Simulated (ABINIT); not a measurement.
# Quasiparticle gap of Ca2Si (Fm-3m) in ABINIT

Wanted: ground state, empty states, screening and self-energy for Ca2Si (Fm-3m).

Calculated with ABINIT 10.8.3; LDA and many-body steps on it, plane waves.

Report form: the programs' logs are mostly left out.

**1. Starting point**

Symmetry: Fm-3m, No. 225, cubic system. The conventional cell has a = 7.170 Å, b = 7.170 Å, c = 7.170 Å, α = 90.00°, β = 90.00°, γ = 90.00°. Ca has 4 Si at 3.10 Å nearest. Si has 8 Ca at 3.10 Å nearest. Farther neighbours are not listed.

The cell and positions are those that the Materials Project relaxed with its own functionals (PBE, PBE+U or r2SCAN), kept fixed.

**2. Ground state**

This step: ABINIT 10.8.3; DFT, LDA, plane waves, norm-conserving pseudopotentials.

The ground-state density comes first.

run.abi

```
acell 3*1.0 Angstrom
rprim 
  0.000000000000 3.585232820000 3.585232820000
  3.585232820000 0.000000000000 3.585232820000
  3.585232820000 3.585232820000 -0.000000000000
ntypat 2
znucl 20 14
natom 3
typat 1 1 2
xred 
  0.750000000000 0.750000000000 0.750000000000
  0.250000000000 0.250000000000 0.250000000000
  0.000000000000 0.000000000000 0.000000000000
pp_dirpath "pseudos"
pseudos "Ca.upf, Si.upf"
ecut 30
ngkpt 6 6 6
nshiftk 1
shiftk 0 0 0
kptopt 1
chksymbreak 0
nband 17
occopt 1
tolvrs 1e-10
nstep 60
prtwf 0
optforces 0
optstress 0
indata_prefix "in"
outdata_prefix "out"
tmpdata_prefix "tmp"
```

On the command line:

```sh
$ OMP_NUM_THREADS=1 mpirun -n 4 abinit run.abi > log
```

Wall time 13 s (4 MPI ranks of Intel Xeon 6975P-C (Granite Rapids), shared host); peak memory 0.38 GiB.

Numbers from this step:

| Item | Value |
| --- | --- |
| total energy | -2222.1438 eV |
| gap | 0.5089 eV |
| k of the valence top | 0.5, 0.5, 0 |
| k of the conduction bottom | 0.5, 0.5, 0 |
| least direct gap | 0.5089 eV |

The gap is direct, at (0.500, 0.500, 0.000).

**3. Empty states on the mesh, 2×2×2 mesh, 79 bands**

The sums over transitions need many empty states on a uniform mesh; this step solves for them.

Changes to run.abi since step 2:

```diff
@@ -16,3 +16,3 @@
 ecut 30
-ngkpt 6 6 6
+ngkpt 2 2 2
 nshiftk 1
@@ -21,9 +21,10 @@
 chksymbreak 0
-nband 17
-occopt 1
-tolvrs 1e-10
+iscf -2
+irdden 1
+istwfk *1
+nband 79
+nbdbuf 6
+tolwfr 1e-09
 nstep 60
-prtwf 0
-optforces 0
-optstress 0
+prtvol 0
 indata_prefix "in"
```

It took 9.8 s on 4 MPI ranks; peak memory 0.33 GiB; 36 s of CPU time.

Numbers from this step:

```
gap                                                           : 0.5089 eV
k of the valence top                                          : 0.5, 0.5, 0
k of the conduction bottom                                    : 0.5, 0.5, 0
least direct gap                                              : 0.5089 eV
k points computed                                             : 3
lowest point of the top converged band, above the valence top : 34.10 eV
```

On this mesh the gap is 0.509 eV.

**4. Screening, 2×2×2 mesh, 73 bands, screening to 106.1 eV**

The RPA dielectric matrix is built and inverted for each q.

This step: RPA screening on LDA, plane waves, norm-conserving pseudopotentials.

Changes to run.abi since step 3:

```diff
@@ -21,10 +21,11 @@
 chksymbreak 0
-iscf -2
-irdden 1
 istwfk *1
-nband 79
-nbdbuf 6
-tolwfr 1e-09
-nstep 60
-prtvol 0
+occopt 1
+irdwfk 1
+optdriver 3
+nband 73
+ecuteps 3.9
+inclvkb 2
+awtr 1
+symchi 1
 indata_prefix "in"
```

Wall time 4.4 s (4 MPI ranks); peak memory 0.49 GiB; 15 s of CPU time.

Numbers from this step:

```
ε∞ with local fields, on this mesh, along the program's q direction : 68.43
the same without local fields                                       : 90.59
plasma frequency                                                    : 18.95 eV
plane waves in the screening matrix                                 : 259
```

Local fields lower ε∞ by 24 %. On a Γ-centred mesh this coarse the value itself is usually too large, while a short band sum pulls it down.

**5. Self-energy, 2×2×2 mesh, 73 bands, screening to 106.1 eV**

The self-energy is evaluated for the states that the input lists, and the levels follow from it, in one-shot runs by the linearised quasiparticle equation.

This step: G0W0 on LDA, plane waves, norm-conserving pseudopotentials.

Changes to run.abi since step 4:

```diff
@@ -24,8 +24,17 @@
 irdwfk 1
-optdriver 3
+optdriver 4
 nband 73
+gwcalctyp 0
+ecutsigx 30
+symsigma 1
+nkptgw 2
+kptgw 
+  0.5000000000 0.5000000000 0.0000000000
+  0.0000000000 0.0000000000 0.0000000000
+bdgw 
+  11 14
+  10 15
 ecuteps 3.9
-inclvkb 2
-awtr 1
-symchi 1
+irdscr 1
+ppmodel 1
 indata_prefix "in"
```

The job ended after 4.6 s (4 MPI ranks; peak memory 0.65 GiB).

This step gave:

```yaml
g0w0_gap_on_the_points_computed: 1.097 eV
starting_gap_on_the_mesh: 0.5089 eV
k_of_the_valence_top: 0.5, 0.5, 0
k_of_the_conduction_bottom: 0.5, 0.5, 0
z_at_the_valence_top: 0.75
z_at_the_conduction_bottom: 0.774
least_direct_g0w0_gap_on_the_computed_points: 1.097 eV
```

The gap on the mesh goes from 0.51 eV to 1.10 eV, a correction of +0.59 eV.

Limits: finite bands, cutoff and mesh; coarse k mesh. v1 is the top filled band, c1 the lowest empty one. Levels before and after the correction, in eV, zero at the valence-band top of each column:

|  | conduction bottom | valence top |
| --- | --- | --- |
| Kohn-Sham | 0.51 | 0.00 |
| G0W0 | 1.10 | 0.00 |

|  | level | energy (eV) |
| --- | --- | --- |
| Kohn-Sham | (0.5 0.5 0) v2-v1 | 0.000 |
| Kohn-Sham | (0.5 0.5 0) c1 | 0.509 |
| Kohn-Sham | (0.5 0.5 0) c2 | 1.565 |
| G0W0 | (0.5 0.5 0) v2-v1 | 0.000 |
| G0W0 | (0.5 0.5 0) c1 | 1.097 |
| G0W0 | (0.5 0.5 0) c2 | 2.678 |

**6. Where the time went**

Times are wall times on 4 MPI ranks of Intel Xeon 6975P-C (Granite Rapids), shared host, good to a factor of about two.

| step | time | share | memory (GiB) |
| --- | --- | --- | --- |
| ground state | 13 s | 40 % | 0.38 |
| empty states on the mesh | 9.8 s | 31 % | 0.33 |
| screening | 4.4 s | 14 % | 0.49 |
| self-energy | 4.6 s | 15 % | 0.65 |

**7. Outcome**

```json
{"LDA gap": "0.51 eV, direct", "G0W0 gap on the mesh": "1.10 eV", "GW settings": "2×2×2 mesh, 73 bands, screening to 106.1 eV, Godby-Needs plasmon pole", "known limits": "not at the basis limit; mesh may overstate the screening; coarse k mesh"}
```

What this shows: G0W0 moves the gap on the mesh from 0.51 eV to 1.10 eV (+0.59 eV), with Z of 0.75 and 0.77 at the edges. Local fields lower the RPA ε∞ on this mesh from 90.59 to 68.43; a Γ-centred mesh this coarse tends to raise both, most where the direct gap is narrow, while a short band sum lowers them. Only 2 of the mesh's irreducible points were corrected, so a valley elsewhere could overtake. Bands and cutoff are finite, so the gap is not at the basis limit. The miss can reach some tenths of an eV and take either sign; the mesh is an error of its own. In the G0W0 run levels were corrected at 2 k points alone, so a gap called «on the mesh» is the least over those, and an edge elsewhere would be missed. The 2×2×2 mesh is coarse for this cell, which bears on the long-range parts of exchange and screening. The RPA ε∞ on this mesh reaches over 25; with a narrow direct gap a coarse mesh can overstate it, and the correction is then too small.

[Paths, hosts, dates, memory and timing lines, banners, echoed tables and standing remarks are left out of the program output.]

[Logs are printed without paths, hosts, clocks, repeated set-up lines and the standing remarks that a program may print on its own settings, such as how far it seeks lower states.]

[Runs of the session that timed out or met a known fault of the program may be left out.]

[Hosts, paths, dates, database ids (printed as entryN), source tags and the programs' standing remarks are cut or masked in the printed files.]

[G0W0 gaps are taken among the corrected bands and points alone; a level outside them can change the order at an edge.]

[Where the unnamed code stands beside ABINIT at settings called matched, ABINIT's density can come from a denser mesh and the files from another edition; pairs whose starting gaps differed by over 0.03 eV were left out, so agreement reads better than it is.]
